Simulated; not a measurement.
# Charge state 0 of H_F in BaLiF3 (Pm-3m), part 2 of 2

One charge state (0) of a hydrogen on a lattice site in BaLiF3 (Pm-3m), run in a cell of 80 host atoms with 1 F taken out and 1 H put in.

Plane-wave PAW DFT, PBEsol; relaxation and single points of a defect supercell.

So far: The starting structure; Relaxation, PBEsol.

## 3. Levels and charges at this geometry

Level of this step: plane-wave PAW DFT, PBEsol; single point of a neutral defect supercell on the structure relaxed with PBEsol.

Defect states can disperse in a cell of this size, so the energy is taken again at a 2×2×2 shifted mesh, on the relaxed structure. This run also reports how far each state near the gap is spread.

The sampling is now a 2×2×2 shifted mesh.

The input, q0.point/input.yaml:

```yaml
crystal:
  checkpoint: "../q0.relax.run"
  host: checkpoint
basis:
  ecutwfc: 420
  xc_grid: 2
hamiltonian:
  xc: pbesol
kpoints:
  mp_grid: { grid: [2, 2, 2], shift: [0.5, 0.5, 0.5] }
scf:
  occupations: { method: fermi_dirac, width: 0.01 }
  max_iter: 80
output:
  forces: true
  eigenvalues: true
  charged_corrections:
    epsilon: 2.69
    static_epsilon: 15.66
    defect_position: [0.5, 0.25, 0.75]
  eigenstates: { localisation: true }
  populations: true
  band_densities: [{ bands: [v1, v1] }, { bands: [c1, c1] }]
  write_density: true
  write_potential: true
  volumetric_format: npy
checkpoint:
  read: "../q0.relax.run"
  write: "../q0.point.run"
  compress: false
  write_wavefunctions: false
  write_every: 100000
```

Command:

```
$ dft run input.yaml --threads 4 --pin off --max-ram 7536MiB --backend cpu --events-out ev --progress --plain --runs-dir out
```

Numbers of over 12 decimals in the logs are rounded to 6 here.

The program printed:

```text
[...]
crystal.checkpoint: the structure is that of <dir>, a `relax` run, at its step 4: its result, under pbesol at a charge of 0 e; 80 atoms read, 0 with a starting moment; crystal.structure_sha256 for this input is
[...]
Crystal: 80 atoms, lattice volume = 992.541 Å³
Basis set: ecut = 420 eV, 19579 PW (Γ), exchange–correlation on 150×150×150 points (8 copies of the dense FFT grid, shifted against one another)
Bands: 349, of which v1, the nominal top of the filled ones, is band 269 counted from 1 (268 counted from 0)
Symmetry: 1 space group operations
[...]
k-points: 4 of 8 (time reversal used)
[...]
Stability of the state it starts from, as read at its close in the unpolarized treatment: not read negative (Ritz values of 1 − χ₀K, real part plus size of imaginary part, from 1.1 to 1.4, by its mixing steps under no symmetry)
[...]
iter 1 solved again at ethr=3.53e-7 eV; its pass at ethr=3.10e-3 eV (dr2=1.90e-3 eV) is discarded
[...]
SCF iter   6: F=-134831.631989 eV  HF=-134831.631989 eV  |F-HF|=1.75e-10  |Δ(HF+E_count)|=   3.94e-7  Δρ=1.76e-6  dr2=2.78e-8  ethr=1.86e-11  ⟨swp⟩=13.0  Hψ=10808  notcnv=0
SCF 1 converged in 6 iterations: F = -134831.631989 eV  dr2 = 2.78e-8
[...]
SCF converged after 6 iterations
Free energy (F): -134831.631989 eV
[...]
Internal energy: -134831.631989 eV  (E = F + TS)
E sigma→0 (E₀):  -134831.631989 eV
Fermi energy:    9.477926 eV
[...]
--- Forces (eV/Å), atoms counted from 1 ---
  atom   1  Ba     0.00014611    -0.00017432    -0.00104621
  atom   2  Ba     0.00310158     0.00087635    -0.00172037
  [... 11 atoms left out ...]
  atom  14  Li     0.00015148    -0.00100071    -0.00079733
  [... 25 atoms left out ...]
  atom  40  F     -0.00018022     0.00186079     0.00222038
  [... 11 atoms left out ...]
  atom  52  Ba    -0.00095237    -0.00295885     0.00228593
  atom  53  Li    -0.00160898     0.00002645     0.00162152
  [... 1 atom left out ...]
  atom  55  H     -0.00260319     0.00304023    -0.00218560
  [... 2 atoms left out ...]
  atom  58  F      0.00296114    -0.00179993    -0.00111474
  atom  59  F      0.00162024     0.00196210     0.00070152
  atom  60  F      0.00208227    -0.00034502    -0.00291876
  [... 10 atoms left out ...]
  atom  71  Ba    -0.00080928    -0.00528945     0.00286990
  [... 5 atoms left out ...]
  atom  77  F     -0.00236789    -0.00221702    -0.00199340
  [... 3 atoms left out ...]
  max |Σ_I F_I| component: 2.27e-6 eV/Å
--- Band table (eV) ---
[...]
[... further k-points left out ...]
--- Löwdin populations: 80 sites ---
  site symbol       q [e]
     0     Ba      8.1551
     1     Ba      8.1552
  [... 11 atoms left out ...]
    13     Li      2.3256
  [... 25 atoms left out ...]
    39      F      7.7475
  [... 11 atoms left out ...]
    51     Ba      8.1714
    52     Li      2.3256
  [... 1 atom left out ...]
    54      H      1.6261
  [... 2 atoms left out ...]
    57      F      7.7475
    58      F      7.7475
    59      F      7.7475
  [... 10 atoms left out ...]
    70     Ba      8.1714
  [... 5 atoms left out ...]
    76      F      7.7475
  [... 3 atoms left out ...]
  spilling = 0.008938 (of n_electrons = 538.000000)
--- Band densities, each state counted as filled ---
  window                                       electrons  max residual (eV)  cut levels
  bands: [v1, v1]                               2.000000             2.2e-9           0
  bands: [c1, c1]                               2.000000             7.5e-5           0
```

Run time: 2.3 min. Hardware: 4 threads of Arm Neoverse V1, shared host; peak memory 5.5 GiB; 8.4 min of CPU time.

Under PBEsol at a 2×2×2 shifted mesh the largest force component on this structure is 0.01 eV/Å.

States next to the filling edge at the first k-point, on the run's own zero (eigenstates.tsv). The participation number counts the atoms that a state is spread over, of 80; bands count from 0.

| spin | band | energy (eV) | occupation | participation | largest share on | share |
| --- | --- | --- | --- | --- | --- | --- |
| both | 263 | 4.853 | 2.00 | 44.1 | F65 | 0.03 |
| both | 264 | 4.869 | 2.00 | 39.6 | F65 | 0.06 |
| both | 265 | 4.870 | 2.00 | 46.0 | F27 | 0.03 |
| both | 266 | 4.956 | 2.00 | 47.2 | F25 | 0.03 |
| both | 267 | 4.956 | 2.00 | 47.8 | F30 | 0.03 |
| both | 268 | 7.106 | 2.00 | 2.0 | H55 | 0.70 |
| both | 269 | 11.796 | 0.00 | 44.3 | Ba51 | 0.03 |
| both | 270 | 11.825 | 0.00 | 44.4 | Ba1 | 0.04 |
| both | 271 | 12.820 | 0.00 | 21.0 | Ba12 | 0.11 |
| both | 272 | 12.864 | 0.00 | 24.9 | H55 | 0.08 |
| both | 273 | 13.028 | 0.00 | 39.3 | Ba62 | 0.05 |

Under PBEsol at the first k-point of a 2×2×2 shifted mesh, the highest filled state is spread over 2 of 80 atoms, and the lowest empty one, 4.69 eV above it, is spread over 44 of 80 atoms.

Löwdin populations of the atoms near the centre, and their excess over far atoms of the same element, which can also hold differences between inequivalent host sites (the log counts sites from 0):

| atom | distance from the centre (Å) | electrons | excess |
| --- | --- | --- | --- |
| H55 | 0.01 | 1.626 | - |
| Li53 | 1.99 | 2.326 | 0.020 |
| Li14 | 2.00 | 2.326 | 0.020 |
| F58 | 2.79 | 7.747 | 0.001 |
| Ba71 | 2.79 | 8.171 | 0.016 |
| F59 | 2.79 | 7.747 | 0.001 |
| Ba52 | 2.79 | 8.171 | 0.016 |
| F60 | 2.79 | 7.747 | 0.001 |

Smooth density of the highest filled band in the ac plane at fractional y = 0.250, through the centre, with atoms of Ba and F and H within 0.45 Å of it.

Values in units of 1e-1 Å⁻³, 13 rows by 16 columns, each cell a mean:
```
0.0 0.0 0.0 0.0 0.4 0.0 0.0 0.1 0.3 0.0 0.0 0.0 0.0 0.0 0.0 0.0
0.0 0.0 0.0 0.0 0.0 0.1 0.4 0.5 0.2 0.0 0.0 0.0 0.0 0.0 0.0 0.0
0.1 0.0 0.1 0.0 0.0 0.1 1.0 4.2 3.2 0.5 0.0 0.0 0.0 0.1 0.0 0.0
0.1 0.0 0.1 0.1 0.0 0.0 0.5 3.4 7.1 1.6 0.2 0.0 0.0 0.1 0.0 0.1
0.0 0.0 0.0 0.0 0.0 0.0 0.0 0.3 0.9 0.7 0.2 0.0 0.0 0.0 0.0 0.0
0.0 0.0 0.0 0.0 0.0 0.0 0.0 0.1 0.1 0.1 0.0 0.2 0.0 0.0 0.0 0.0
0.0 0.0 0.0 0.0 0.0 0.0 0.0 0.2 0.4 0.0 0.0 0.2 0.3 0.0 0.0 0.0
0.0 0.0 0.0 0.0 0.0 0.0 0.0 0.0 0.1 0.0 0.0 0.0 0.1 0.0 0.0 0.0
0.0 0.0 0.0 0.0 0.0 0.0 0.0 0.0 0.0 0.0 0.0 0.0 0.0 0.0 0.0 0.0
0.0 0.0 0.0 0.0 0.0 0.0 0.0 0.0 0.0 0.0 0.0 0.0 0.0 0.0 0.0 0.0
0.0 0.0 0.0 0.0 0.0 0.0 0.0 0.0 0.0 0.0 0.0 0.0 0.0 0.0 0.0 0.0
0.0 0.0 0.0 0.0 0.0 0.0 0.0 0.0 0.0 0.0 0.0 0.0 0.0 0.0 0.0 0.0
0.0 0.0 0.0 0.3 0.1 0.0 0.0 0.2 0.3 0.0 0.0 0.0 0.0 0.0 0.0 0.0
```
Columns run along a (11.2 Å), rows up along c (11.2 Å). Atoms in or near the plane, at fractional coordinates: Ba at (0.25, 0.25), F at (0.00, 0.25), F at (0.25, 0.00), F at (0.00, 0.00), Ba at (0.25, 0.75), F at (0.00, 0.75), F at (0.25, 0.50), F at (0.00, 0.50), Ba at (0.75, 0.25), F at (0.50, 0.25), F at (0.75, 0.00), F at (0.50, 0.00), Ba at (0.75, 0.75), H at (0.50, 0.75) and more.

Smooth density of the lowest empty band in the ac plane at fractional y = 0.250, through the centre, with atoms of Ba and F and H within 0.45 Å of it.

Values in units of 1e-3 Å⁻³, 13 rows by 16 columns, each cell a mean:
```
2.0 0.4 0.6 0.9 2.3 0.2 0.2 0.5 3.2 0.4 0.6 0.7 1.9 0.2 0.1 0.4
0.7 1.5 2.0 1.9 2.0 1.3 0.7 0.6 1.0 1.5 1.8 2.1 2.0 1.0 0.3 0.1
0.7 1.6 3.7 2.2 2.9 2.6 1.3 0.9 1.1 1.9 3.1 2.3 3.1 2.6 0.7 0.6
1.3 0.5 2.3 2.9 2.0 2.7 1.9 1.1 1.1 1.1 2.2 2.6 2.0 3.4 1.8 0.6
0.2 0.2 1.1 2.6 2.6 2.4 2.2 1.3 0.7 0.8 1.6 2.6 2.4 2.5 2.2 1.0
0.3 0.0 0.1 0.9 0.8 0.8 0.4 1.5 0.5 0.2 0.3 1.0 0.9 0.8 0.5 1.0
3.4 0.3 0.3 1.7 3.3 0.2 0.2 2.2 4.5 0.3 0.3 2.1 3.8 0.2 0.2 1.7
0.5 0.6 1.1 1.1 0.8 0.3 0.1 0.1 0.7 0.6 1.0 1.0 0.9 0.5 0.1 0.1
0.7 1.8 3.0 2.4 3.2 1.8 0.4 0.2 0.7 1.9 3.0 2.3 3.3 2.1 0.6 0.2
2.9 0.7 2.4 2.0 2.1 2.4 0.8 1.9 2.4 0.8 2.4 2.0 2.1 2.4 0.8 1.8
0.6 0.4 1.9 3.4 2.3 3.2 2.4 0.8 0.6 0.4 1.6 3.3 2.4 3.1 2.3 0.8
0.2 0.1 0.6 1.2 1.5 1.4 1.1 0.8 0.3 0.1 0.5 1.1 1.6 1.5 1.2 0.7
1.8 0.1 0.1 1.9 2.6 0.4 0.3 2.9 2.2 0.1 0.1 1.8 2.0 0.5 0.3 2.1
```
Columns run along a (11.2 Å), rows up along c (11.2 Å). Atoms in or near the plane, at fractional coordinates: Ba at (0.25, 0.25), F at (0.00, 0.25), F at (0.25, 0.00), F at (0.00, 0.00), Ba at (0.25, 0.75), F at (0.00, 0.75), F at (0.25, 0.50), F at (0.00, 0.50), Ba at (0.75, 0.25), F at (0.50, 0.25), F at (0.75, 0.00), F at (0.50, 0.00), Ba at (0.75, 0.75), H at (0.50, 0.75) and more.

Electrostatic potential energy in the ac plane at fractional y = 0.250, through the centre, with atoms of Ba and F and H within 0.45 Å of it. With pseudopotentials it is smooth inside the atoms' cores, unlike the true potential.

Ten even steps from '_' (-36 eV) to '@' (12 eV), each cell a mean:
```
__..##@@@@@@%%::__::%%@@@@@@**..__==@@@@@@@@++....++@@@@@@@@==
####@@@@@@@@@@@@####@@@@@@@@@@%%##%%@@@@@@@@@@%%##%%@@@@@@@@@@
@@@@@@@@%%%%%%%%@@@@@@@@@@@@@@@@@@@@@@@@%%%%%%@@@@@@@@@@@@@@@@
@@@@@@%%##++====**%%@@@@@@@@@@@@@@@@@@%%**====++##@@@@@@@@@@@@
++@@@@%%**::....::==%%@@@@@@@@%%@@@@@@##==......--**%%@@@@++--
__--@@@@##--______..==%%@@@@##..++@@@@%%++..______::**@@@@==__
__..##@@@@**::______::**%%@@@@**++@@@@@@%%==..____..==%%@@%%==
####@@@@@@%%**==::::--**%%@@@@@@@@@@@@@@@@%%++--::::++##@@@@@@
@@@@@@@@@@@@@@%%##****##@@@@@@@@@@@@@@@@@@@@%%##****##%%@@@@@@
@@@@@@@@@@@@@@@@@@@@@@@@@@@@@@@@@@@@@@@@@@@@@@@@@@@@@@@@@@@@@@
++@@@@@@@@@@==--**@@@@@@@@%%====##@@@@@@@@**--==%%@@@@@@@@++--
__==@@@@@@@@--____++@@@@@@%%..__..##@@@@@@**____::%%@@@@@@==__
__..##@@@@@@%%::__::%%@@@@@@##..__==@@@@@@@@++....++@@@@@@@@==
####@@@@@@@@@@@@####@@@@@@@@@@%%##%%@@@@@@@@@@%%##%%@@@@@@@@@@
@@@@@@@@%%%%%%%%@@@@@@@@@@@@@@@@@@@@@@@@%%%%%%@@@@@@@@@@@@@@@@
@@@@@@%%##++====**%%@@@@@@@@@@@@@@@@@@%%**====++##@@@@@@@@@@@@
++@@@@%%**::....::==%%@@@@%%====##@@@@##==......--**%%@@@@++--
__--@@@@##--______..==%%@@%%..__..##@@%%++..______::**@@@@==__
__..##@@%%**::______::**%%@@**..__==@@@@%%==..____..==%%@@%%==
####@@@@@@%%**==::::--**%%@@@@%%##%%@@@@@@%%++--::::==##@@@@@@
@@@@@@@@@@@@@@%%##****##@@@@@@@@@@@@@@@@@@@@%%##****##%%@@@@@@
@@@@@@@@@@@@@@@@@@@@@@@@@@@@@@@@@@@@@@@@@@@@@@@@@@@@@@@@@@@@@@
++@@@@@@@@@@====**@@@@@@@@%%====##@@@@@@@@**--++%%@@@@@@@@++--
__--@@@@@@@@--____++@@@@@@%%..__..##@@@@@@**____::%%@@@@@@==__
```
Columns run along a (11.2 Å; values clipped at the 3rd and 97th percentile), rows up along c (11.2 Å). Atoms in or near the plane, at fractional coordinates: Ba at (0.25, 0.25), F at (0.00, 0.25), F at (0.25, 0.00), F at (0.00, 0.00), Ba at (0.25, 0.75), F at (0.00, 0.75), F at (0.25, 0.50), F at (0.00, 0.50), Ba at (0.75, 0.25), F at (0.50, 0.25), F at (0.75, 0.00), F at (0.50, 0.00), Ba at (0.75, 0.75), H at (0.50, 0.75) and more.

## 4. Summary of results

```
charge                                                                 : 0
total moment                                                           : none, the run has no spin polarisation
energy gained in the first finished relaxation of this state as set up : 0.44 eV, from the randomly displaced start
largest displacement from the ideal sites                              : 0.02 Å
neighbours of H55                                                      : Li 1.99, Li 2.00, F 2.79, Ba 2.79, F 2.79, F 2.79, F 2.79, F 2.79, F 2.79, Ba 2.79, Ba 2.79, F 2.79, F 2.80, Ba 2.80 Å
move of H55 off its site                                               : 0.00 Å
highest filled state at the first k-point                              : spread over 2 of 80 atoms
lowest empty state at the first k-point                                : 4.69 eV above it, spread over 44 of 80 atoms
```

What this shows: At charge 0 the cell relaxes by 0.44 eV from its start (a figure that depends in part on that start) in its first finished relaxation; after the last one (PBEsol) atoms stand up to 0.02 Å from the ideal sites; at the first k-point the highest filled state is spread over 2 of 80 atoms and the lowest empty one lies 4.69 eV above it. place-levels (PBEsol) holds charge 0 at 0 μB, and puts (+1/0) at 1.93 eV and (0/−1) at 6.62 eV (with band filling) above the valence top, with a gap of 6.62 eV. The energy fell by 0.440 eV from the randomly displaced start; against the sites as typed, Li14 ends farthest off, by 0.02 Å, once the mean shift is taken out. What this leaves open: PBEsol makes the gap too small and tends to spread out bound carriers; spin–orbit coupling, which can matter with heavy atoms, is left out.

[Logs are printed without paths, hosts, clocks, repeated set-up lines and the standing remarks that a program may print on its own settings, such as how far it seeks lower states.]

[Hosts, paths, dates, database ids (printed as entryN), source tags and the programs' standing remarks are cut or masked in the printed files.]

[A defect's name tells the site on which it was built; relaxed atoms can leave that site.]

[For some hosts the program warned that the k-mesh of the response run may be too coarse for force constants and the static dielectric constant; such warnings are not shown here.]
